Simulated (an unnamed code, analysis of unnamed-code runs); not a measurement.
## V_O in YPO4 (I4_1/amd), charge 0

One charge state (0) of a vacancy in YPO4 (I4_1/amd), run in a cell of 48 host atoms with 1 O taken out.

Main program and level: unnamed code; plane-wave PAW DFT, r2SCAN; relaxation and single points of a defect supercell.

## (1) The starting structure

The cell holds 47 atoms: 8 Y, 8 P and 31 O. Cell: a = 9.163 Å, b = 9.163 Å, c = 9.764 Å, α = 57.8°, β = 57.8°, γ = 64.4°. It derives from YPO4 (space group I4_1/amd). Nearest the centre at fractional (0.708, 0.383, 0.292): P12 at 1.54 Å, Y3 at 2.31 Å, Y7 at 2.38 Å, O27 at 2.41 Å, O36 at 2.57 Å, O43 at 2.57 Å, O33 at 2.80 Å, O31 at 2.96 Å.

Structure file:

```xyz
47
Lattice="0.0000 6.9044 6.0248 6.9044 0.0000 6.0248 6.9044 6.9044 0.0000" Properties=species:S:1:pos:R:3 pbc="T T T"
Y     0.0000    0.0000    0.0000
Y     3.4522    3.4522    3.0124
Y     6.9044    6.9044    6.0248
Y    10.3567   10.3567    9.0372
Y    10.3567    6.9044    4.5186
Y     6.9044    3.4522    7.5310
Y     3.4522    6.9044    4.5186
Y     6.9044   10.3567    7.5310
P     6.9044    3.4522    4.5186
P    10.3567    6.9044    7.5310
P     6.9044   10.3567    4.5186
P     3.4522    6.9044    7.5310
P     3.4522    3.4522    0.0000
P     6.9044    6.9044    3.0124
P     3.4522    3.4522    6.0248
P     6.9044    6.9044    9.0372
O     6.9044    5.6986    2.0527
O    10.3567    9.1508    5.0651
O     6.9044    5.6986    8.0775
O     3.4522    9.1508    5.0651
O    11.5625    6.9044    6.5713
O     1.2058    3.4522    3.5589
O     8.1103   10.3567    9.5837
O     5.6986    3.4522    3.5589
O     9.1508    6.9044    6.5713
O    12.6030   10.3567    9.5837
O     2.2464    6.9044    6.5713
O    10.3567    4.6581    5.0651
O     6.9044    8.1103    2.0527
O     3.4522    4.6581    5.0651
O     6.9044    8.1103    8.0775
O     9.1508    3.4522    6.9845
O     5.6986    6.9044    3.9721
O     9.1508   10.3567    6.9845
O     5.6986    6.9044    9.9969
O     3.4522    1.2058    2.4659
O     6.9044    4.6581    5.4783
O    10.3567    8.1103    8.4907
O     6.9044   11.5625    5.4783
O     6.9044    2.2464    5.4783
O     3.4522    5.6986    2.4659
O     6.9044    9.1508    5.4783
O    10.3567   12.6030    8.4907
O     8.1103    6.9044    3.9721
O     4.6581    3.4522    6.9845
O     8.1103    6.9044    9.9969
O     4.6581   10.3567    6.9845
```

The host's dielectric constants go in as inputs: (3.21, 3.21, 3.63) for the electrons alone, (8.66, 8.66, 9.87) with the ions, from a response run on this crystal (DFPT, PBEsol) at that run's own cell.

The cell's shortest repeat is 9.2 Å.

## (2) Relaxation, r2SCAN

Random displacements of about 0.03 Å break the site symmetry at the start, so that the relaxation can reach a distorted minimum if there is one. Forces are taken at the zone centre alone.

Input file q0.relax_smeared/input.yaml:

```yaml
crystal:
  lattice:
    - [0.0, 6.90443984, 6.02479519]
    - [6.90443984, 0.0, 6.02479519]
    - [6.90443984, 6.90443984, 0.0]
  atoms:
    - { symbol: "Y", position: [0.0, 0.0, 0.0] }
    - { symbol: "Y", position: [0.25, 0.25, 0.25] }
    - { symbol: "Y", position: [0.5, 0.5, 0.5] }
    - { symbol: "Y", position: [0.75, 0.75, 0.75] }
    - { symbol: "Y", position: [0.125, 0.625, 0.875] }
    - { symbol: "Y", position: [0.375, 0.875, 0.125] }
    - { symbol: "Y", position: [0.625, 0.125, 0.375] }
    - { symbol: "Y", position: [0.875, 0.375, 0.625] }
    - { symbol: P, position: [0.125, 0.625, 0.375] }
    - { symbol: P, position: [0.375, 0.875, 0.625] }
    - { symbol: P, position: [0.625, 0.125, 0.875] }
    - { symbol: P, position: [0.875, 0.375, 0.125] }
    - { symbol: P, position: [0.0, 0.0, 0.5] }
    - { symbol: P, position: [0.25, 0.25, 0.75] }
    - { symbol: P, position: [0.5, 0.5, 0.0] }
    - { symbol: P, position: [0.75, 0.75, 0.25] }
    - { symbol: O, position: [0.08302918, 0.25767667, 0.74232333] }
    - { symbol: O, position: [0.33302918, 0.50767667, 0.99232333] }
    - { symbol: O, position: [0.58302918, 0.75767667, 0.24232333] }
    - { symbol: O, position: [0.83302918, 0.00767667, 0.49232333] }
    - { symbol: O, position: [0.20802918, 0.88267667, 0.79197082] }
    - { symbol: O, position: [0.45802918, 0.13267667, 0.04197082] }
    - { symbol: O, position: [0.70802918, 0.38267667, 0.29197082] }
    - { symbol: O, position: [0.95802918, 0.63267667, 0.54197082] }
    - { symbol: O, position: [0.13267667, 0.45802918, 0.36732333] }
    - { symbol: O, position: [0.38267667, 0.70802918, 0.61732333] }
    - { symbol: O, position: [0.63267667, 0.95802918, 0.86732333] }
    - { symbol: O, position: [0.88267667, 0.20802918, 0.11732333] }
    - { symbol: O, position: [0.00767667, 0.83302918, 0.66697082] }
    - { symbol: O, position: [0.25767667, 0.08302918, 0.91697082] }
    - { symbol: O, position: [0.50767667, 0.33302918, 0.16697082] }
    - { symbol: O, position: [0.75767667, 0.58302918, 0.41697082] }
    - { symbol: O, position: [0.16697082, 0.99232333, 0.33302918] }
    - { symbol: O, position: [0.41697082, 0.24232333, 0.58302918] }
    - { symbol: O, position: [0.66697082, 0.49232333, 0.83302918] }
    - { symbol: O, position: [0.91697082, 0.74232333, 0.08302918] }
    - { symbol: O, position: [0.04197082, 0.36732333, 0.13267667] }
    - { symbol: O, position: [0.29197082, 0.61732333, 0.38267667] }
    - { symbol: O, position: [0.54197082, 0.86732333, 0.63267667] }
    - { symbol: O, position: [0.79197082, 0.11732333, 0.88267667] }
    - { symbol: O, position: [0.11732333, 0.79197082, 0.20802918] }
    - { symbol: O, position: [0.36732333, 0.04197082, 0.45802918] }
    - { symbol: O, position: [0.61732333, 0.29197082, 0.70802918] }
    - { symbol: O, position: [0.86732333, 0.54197082, 0.95802918] }
    - { symbol: O, position: [0.24232333, 0.41697082, 0.75767667] }
    - { symbol: O, position: [0.49232333, 0.66697082, 0.00767667] }
    - { symbol: O, position: [0.74232333, 0.91697082, 0.25767667] }
    - { symbol: O, position: [0.99232333, 0.16697082, 0.50767667] }
  supercell: [1, 1, 1]
  defects: [{ vacancy: 22 }]
basis:
  ecutwfc: 500
  xc_grid: 2
hamiltonian:
  xc: r2scan
kpoints:
  mp_grid: { grid: [1, 1, 1] }
scf:
  occupations: { method: fermi_dirac, width: 0.01 }
  max_iter: 80
output:
  forces: true
  charged_corrections: { epsilon: [3.21, 3.21, 3.63], static_epsilon: [8.66, 8.66, 9.87] }
relax:
  f_tol: 0.01
  max_steps: 80
  random_displacement: { amplitude: 0.03, seed: 8 }
checkpoint:
  write: "../q0.relax_smeared.run"
  compress: false
  write_wavefunctions: true
  write_every: 100000
```

Started as:

```
> dft run input.yaml --threads 4 --pin off --max-ram 7536MiB --backend cpu --events-out ev --progress --plain --runs-dir out
```

Numbers of over 12 decimals in the logs are rounded to 6 here.

The program printed:

```text
[... repeated set-up lines and file paths are left out, and long positions are rounded to six places ...]
Engine: dft, x86_64-unknown-linux-gnu
Pseudopotentials: kind: paw
Pseudopotential: Y, paw, valence charge 11, recommended cutoff 500 eV (meta_gga), Y.paw
Pseudopotential: P, paw, valence charge 5, recommended cutoff 500 eV (meta_gga), P.paw
Pseudopotential: O, paw, valence charge 6, recommended cutoff 500 eV (meta_gga), O.paw
Functional definition: r2SCAN
  parameter k0 = 0.174
  parameter k1 = 0.065
  parameter a1 = 4.9479
  exchange = r2scan_x(k0 = k0, k1 = k1, a1 = a1)
  correlation = r2scan_c
Crystal: 47 atoms, lattice volume = 574.420 Å³
Basis set: ecut = 500 eV, 14653 PW (Γ), exchange–correlation on 144×144×144 points (8 copies of the dense FFT grid, shifted against one another)
Bands: 204, of which v1, the nominal top of the filled ones, is band 157 counted from 1 (156 counted from 0)
Symmetry: 1 space group operations
k-points: 1
Non-local potential: Y, projectors of the file, l = 0: 3, l = 1: 2, l = 2: 2, l = 3: 1
Non-local potential: P, projectors of the file, l = 0: 2, l = 1: 2, l = 2: 2
Non-local potential: O, projectors of the file, l = 0: 2, l = 1: 2, l = 2: 1
PAW form: soft (Blöchl's): semilocal exchange-correlation on the pseudo side does not see the compensation charge
PAW frozen core: Y, regenerated for the run's functional (the file was generated under x = pbe(κ = 0.804, μ = 0.219515), c = pbe(β = 0.066725))
PAW frozen core: P, regenerated for the run's functional (the file was generated under x = pbe(κ = 0.804, μ = 0.219515), c = pbe(β = 0.066725))
PAW frozen core: O, regenerated for the run's functional (the file was generated under x = pbe(κ = 0.804, μ = 0.219515), c = pbe(β = 0.066725))
PAW one-centre angular grid: Y, 590 points (default); XC on 160 Gauss nodes
PAW one-centre angular grid: P, 302 points (default); XC on 160 Gauss nodes
PAW one-centre angular grid: O, 302 points (default); XC on 160 Gauss nodes
Initial density: superposition of atomic densities (neutral atoms: chi_scale 0, normalization atom), corrected by the library's trained network
Initial wavefunctions: pseudopotential atomic-orbital guess
Functional: x = r2scan, c = r2scan; τ floored in thin density (d = 2e-4 eV/Å³)
SCF iter   1: F=—  HF=-54648.183476 eV  |F-HF|=—  |Δ(HF+E_count)|=         —  Δρ=8.95e-3  dr2=5.18e-1  dr2_τ=4.09e0  ethr=1.77e-3  ⟨swp⟩=8.0  Hψ=1022  notcnv=0  defer=7
preconditioner: auto → Resta (q_TF=auto, 2.467 Å⁻¹)  ε∞=3.3  [insulator: Δε(μ)=4.395 eV  Ē_g=17.725 eV  σ=0.010 eV  W_gap=1.00  n_scr=152 (ndim 8)  ℏωp=26.7 eV  f_vac=0.038  D(μ)=0.00/eV (n_scr^D=0)  ε∞_Penn≈3.3]
SCF iter   2: F=—  HF=-54649.254890 eV  |F-HF|=—  |Δ(HF+E_count)|=    1.07e0  Δρ=5.27e-3  dr2=1.18e-1  dr2_τ=1.11e-2  ethr=1.65e-4  ⟨swp⟩=3.0  Hψ=394  notcnv=0  defer=40
SCF iter   3: F=—  HF=-54649.233291 eV  |F-HF|=—  |Δ(HF+E_count)|=   2.16e-2  Δρ=1.16e-3  dr2=8.01e-3  dr2_τ=1.45e-3  ethr=3.77e-5  ⟨swp⟩=4.0  Hψ=335  notcnv=0  defer=40
SCF iter   4: F=—  HF=-54649.232908 eV  |F-HF|=—  |Δ(HF+E_count)|=   3.83e-4  Δρ=3.93e-4  dr2=7.73e-4  dr2_τ=1.17e-4  ethr=2.55e-6  ⟨swp⟩=3.0  Hψ=294  notcnv=0  defer=40
SCF iter   5: F=—  HF=-54649.233140 eV  |F-HF|=—  |Δ(HF+E_count)|=   2.32e-4  Δρ=1.85e-4  dr2=1.79e-4  dr2_τ=2.54e-5  ethr=2.46e-7  ⟨swp⟩=3.0  Hψ=337  notcnv=0  defer=40
SCF iter   6: F=—  HF=-54649.233128 eV  |F-HF|=—  |Δ(HF+E_count)|=   1.20e-5  Δρ=4.17e-5  dr2=9.08e-6  dr2_τ=1.17e-6  ethr=5.70e-8  ⟨swp⟩=2.0  Hψ=286  notcnv=0  defer=40
SCF iter   7: F=-54649.233130 eV  HF=-54649.233131 eV  |F-HF|=8.12e-7  |Δ(HF+E_count)|=   2.81e-6  Δρ=1.81e-5  dr2=1.71e-6  dr2_τ=1.70e-7  ethr=7.96e-10  ⟨swp⟩=6.0  Hψ=720  notcnv=0
SCF 1 converged in 7 iterations: F = -54649.233130 eV  dr2 = 1.71e-6
  greatest PAW one-centre occupation: 0.996 electrons in one spin orbital (limit 2), on the Y atom at site 4 (counted from 0), in its partial waves of l = 0
relax step   1: F+E_penalty+E_count = -54649.23313012 eV  Δ(F+E_penalty+E_count) = +0.000e0 eV  max|allowed force component| = 3.366e0 eV/Å  Δτ_max = 0.0000 Å  (7 SCF iters, dr2 threshold 2.50e-6 eV, accepted)
[... the SCF cycles and remarks between the steps are left out from here to the last step ...]
relax step   2: F+E_penalty+E_count = -54649.79512519 eV  Δ(F+E_penalty+E_count) = -5.620e-1 eV  max|allowed force component| = 1.576e0 eV/Å  Δτ_max = 0.1737 Å  (6 SCF iters, dr2 threshold 1.00e-4 eV, accepted)
relax step   3: F+E_penalty+E_count = -54649.99849900 eV  Δ(F+E_penalty+E_count) = -2.034e-1 eV  max|allowed force component| = 6.683e-1 eV/Å  Δτ_max = 0.2000 Å  (7 SCF iters, dr2 threshold 1.00e-4 eV, accepted)
relax step   4: F+E_penalty+E_count = -54650.05098952 eV  Δ(F+E_penalty+E_count) = -5.249e-2 eV  max|allowed force component| = 7.527e-1 eV/Å  Δτ_max = 0.1160 Å  (7 SCF iters, dr2 threshold 8.03e-5 eV, accepted)
relax step   5: F+E_penalty+E_count = -54650.10878866 eV  Δ(F+E_penalty+E_count) = -5.780e-2 eV  max|allowed force component| = 7.873e-2 eV/Å  Δτ_max = 0.0579 Å  (6 SCF iters, dr2 threshold 1.00e-4 eV, accepted)
relax step   6: F+E_penalty+E_count = -54650.11116765 eV  Δ(F+E_penalty+E_count) = -2.379e-3 eV  max|allowed force component| = 2.072e-2 eV/Å  Δτ_max = 0.0157 Å  (6 SCF iters, dr2 threshold 3.87e-7 eV, accepted)
SCF iter   1: F=—  HF=-54650.110888 eV  |F-HF|=—  |Δ(HF+E_count)|=         —  Δρ=2.10e-4  dr2=1.36e-4  dr2_τ=2.12e-3  ethr=4.12e-7  ⟨swp⟩=5.0  Hψ=490  notcnv=0  defer=40
SCF iter   2: F=—  HF=-54650.111084 eV  |F-HF|=—  |Δ(HF+E_count)|=   1.96e-4  Δρ=1.19e-4  dr2=4.23e-5  dr2_τ=3.87e-6  ethr=4.34e-8  ⟨swp⟩=3.0  Hψ=400  notcnv=0  defer=40
SCF iter   3: F=—  HF=-54650.111275 eV  |F-HF|=—  |Δ(HF+E_count)|=   1.91e-4  Δρ=4.76e-5  dr2=8.97e-6  dr2_τ=1.95e-6  ethr=1.35e-8  ⟨swp⟩=2.0  Hψ=295  notcnv=0  defer=40
SCF iter   4: F=—  HF=-54650.111273 eV  |F-HF|=—  |Δ(HF+E_count)|=   1.13e-6  Δρ=1.12e-5  dr2=3.80e-7  dr2_τ=8.68e-8  ethr=2.86e-9  ⟨swp⟩=3.0  Hψ=283  notcnv=0  defer=40
SCF iter   5: F=-54650.111274 eV  HF=-54650.111274 eV  |F-HF|=3.24e-8  |Δ(HF+E_count)|=   2.50e-7  Δρ=3.99e-6  dr2=5.81e-8  dr2_τ=6.57e-9  ethr=3.18e-11  ⟨swp⟩=6.0  Hψ=671  notcnv=0
SCF 7 converged in 5 iterations: F = -54650.111274 eV  dr2 = 5.81e-8
relax step   7: F+E_penalty+E_count = -54650.11127374 eV  Δ(F+E_penalty+E_count) = -1.061e-4 eV  max|allowed force component| = 6.261e-3 eV/Å  Δτ_max = 0.0027 Å  (5 SCF iters, accepted)
NSCF: frozen V_eff on 1 k-points
the band table was solved once a step of the walk had ended and its energy, with any forces and stress, was formed, with the checks that follow a solve (940 applications of the Hamiltonian). They found nothing against the state; [...]
iter 1 solved again at ethr=1.85e-11 eV; its pass at ethr=3.10e-3 eV (dr2=5.81e-8 eV) is discarded
SCF iter   1: F=—  HF=-54650.111274 eV  |F-HF|=—  |Δ(HF+E_count)|=         —  Δρ=3.99e-6  dr2=5.81e-8  dr2_τ=6.57e-9  ethr=1.85e-11  ⟨swp⟩=1.0  Hψ=568  notcnv=0
SCF iter   2: F=-54650.111274 eV  HF=-54650.111274 eV  |F-HF|=1.54e-8  |Δ(HF+E_count)|=   2.52e-8  Δρ=2.29e-6  dr2=2.17e-8  dr2_τ=1.87e-9  ethr=1.85e-11  ⟨swp⟩=4.0  Hψ=500  notcnv=0
SCF 8 converged in 2 iterations: F = -54650.111274 eV  dr2 = 2.17e-8
NSCF: frozen V_eff on 1 k-points
the band table was solved once a step of the walk had ended and its energy, with any forces and stress, was formed, with the checks that follow a solve (728 applications of the Hamiltonian). They found nothing against the state; [...]
SCF converged after 2 iterations
Free energy (F): -54650.111274 eV
Harris-Foulkes:  -54650.111274 eV  (|F-HF|=1.54e-8)
Internal energy: -54650.111274 eV  (E = F + TS)
E sigma→0 (E₀):  -54650.111274 eV
Fermi energy:    10.027371 eV
--- Per-component energies (eV) ---
  E_band       = -1461.005073
  E_kinetic    = 8613.929101
  E_local      = -17040.633635  (includes V_loc(G=0)·N_el)
  E_nonlocal   = 2100.853003
  E_hartree    = 5897.830975
  E_xc         = -4133.286791
  E_vxc        = -5649.660362  (∫ρ·V_xc dr)
  E_paw        = -32312.557482  (= ΣΔE_a)
  E_vpaw       = -1623.542532  (= ΣTr[D̂ρ^β])
  E_aug_tail   = 0.031625  (compensation charges beyond the density's cutoff)
  E_vtau       = 342.355974  (kinetic-family band-sum trace: ∫τ·v_τ [+ j·A + Jᵃ·Aᵃ] dr)
  E_ewald      = -17773.329537
  E_core_change = -2.948533  (= ΣΔE_core)
  E_smearing   = -0.000000  (= −TS)
  E_closure    = -0.000000  (closes the sum)
  Σ components = -54650.111274   (vs F -54650.111274, Δ=0.00e0)
--- Forces (eV/Å), atoms counted from 1 ---
  atom   1  Y     -0.00036491    -0.00036839    -0.00134462
  atom   2  Y     -0.00009674     0.00021362    -0.00038307
  atom   3  Y      0.00024782    -0.00026009     0.00051993
  [... 3 atoms left out ...]
  atom   7  Y     -0.00036109    -0.00036735    -0.00294171
  [... 4 atoms left out ...]
  atom  12  P      0.00627435     0.00153453     0.00003335
  [... 6 atoms left out ...]
  atom  19  O      0.00020701     0.00022004     0.00179857
  atom  20  O      0.00130923    -0.00333322     0.00091733
  [... 6 atoms left out ...]
  atom  27  O     -0.00491442     0.00079819     0.00143283
  [... 2 atoms left out ...]
  atom  30  O      0.00160583     0.00239811    -0.00016939
  [... 2 atoms left out ...]
  atom  33  O      0.00054293    -0.00016839    -0.00028701
  [... 2 atoms left out ...]
  atom  36  O     -0.00052142    -0.00108756    -0.00166300
  [... 6 atoms left out ...]
  atom  43  O      0.00015963     0.00112315    -0.00205630
  [... 4 atoms left out ...]
  max |Σ_I F_I| component: 1.49e-3 eV/Å
--- Band table (eV) ---
  k-point 0: bands = ["-35.1839", "-34.9687", "-34.9394", "-34.9261", [... 196 left out ...] "16.6077", "16.7318", "16.7370", "16.7643"]
--- Relaxed structure (7 steps of the walk, 7 accepted, 0 SCFs on fresh bases) ---
  F+E_penalty+E_count = -54650.11127374 eV   max|allowed force component| = 6.261e-3 eV/Å
  atoms:
    - { symbol: Y, position: [0.000275, 0.002445, -0.000133] }
    - { symbol: Y, position: [0.247273, 0.251776, 0.248857] }
    - { symbol: Y, position: [0.497783, 0.502610, 0.502360] }
    [... 3 atoms left out ...]
    - { symbol: Y, position: [0.627369, 0.119533, 0.372769] }
    [... 4 atoms left out ...]
    - { symbol: P, position: [0.859361, 0.378537, 0.140746] }
    [... 6 atoms left out ...]
    - { symbol: O, position: [0.585087, 0.751955, 0.241245] }
    - { symbol: O, position: [0.830060, 0.011395, 0.493478] }
    [... 6 atoms left out ...]
    - { symbol: O, position: [0.878144, 0.208160, 0.121960] }
    [... 2 atoms left out ...]
    - { symbol: O, position: [0.506675, 0.334797, 0.170071] }
    [... 2 atoms left out ...]
    - { symbol: O, position: [0.423607, 0.245513, 0.576532] }
    [... 2 atoms left out ...]
    - { symbol: O, position: [0.042309, 0.366870, 0.132599] }
    [... 6 atoms left out ...]
    - { symbol: O, position: [0.867555, 0.541655, 0.957784] }
    [... 4 atoms left out ...]
```

Elapsed: 42 s, on 4 threads of Intel Xeon Platinum 8259CL at 2.50GHz (Skylake/Cascade Lake), shared host; peak memory 1.1 GiB.

Relaxation path:

| step | energy less that of the first step (eV) | largest force component (eV/Å) |
| --- | --- | --- |
| 1 | 0.0000 | 3.3662 |
| 2 | -0.5620 | 1.5757 |
| 3 | -0.7654 | 0.6683 |
| 4 | -0.8179 | 0.7527 |
| 5 | -0.8757 | 0.0787 |
| 6 | -0.8780 | 0.0207 |
| 7 | -0.8781 | 0.0063 |

The atoms that moved most (Å, from the sites as typed, ahead of the random displacement, the mean shift of all atoms taken out):

| atom | dx | dy | dz | length |
| --- | --- | --- | --- | --- |
| P12 | 0.135 | 0.000 | -0.072 | 0.153 |
| O33 | -0.021 | 0.000 | 0.060 | 0.064 |
| Y7 | -0.051 | 0.000 | -0.018 | 0.054 |
| O19 | -0.045 | 0.006 | -0.021 | 0.050 |
| O31 | -0.045 | -0.006 | -0.021 | 0.050 |
| O29 | -0.038 | -0.003 | 0.029 | 0.048 |
| O17 | -0.038 | 0.003 | 0.029 | 0.048 |
| Y5 | -0.007 | 0.000 | -0.043 | 0.043 |

The largest force component ends at 0.0063 eV/Å, within the tolerance of 0.01 eV/Å. The energy fell by 0.88 eV, counted from the randomly displaced start.

Neighbours of the ideal centre at the end:

| atom | distance (Å) |
| --- | --- |
| P12 | 1.392 |
| Y3 | 2.345 |
| O27 | 2.379 |
| Y7 | 2.424 |
| O43 | 2.569 |
| O36 | 2.570 |
| O33 | 2.736 |
| O19 | 2.912 |
| O31 | 2.913 |
| O30 | 2.934 |
| O20 | 2.936 |

(Continued in part 2 of 2.)

[Logs are printed without paths, hosts, clocks, repeated set-up lines and the standing remarks that a program may print on its own settings, such as how far it seeks lower states.]

[Hosts, paths, dates, database ids (printed as entryN), source tags and the programs' standing remarks are cut or masked in the printed files.]

[A defect's name tells the site on which it was built; relaxed atoms can leave that site.]

[For some hosts the program warned that the k-mesh of the response run may be too coarse for force constants and the static dielectric constant; such warnings are not shown here.]
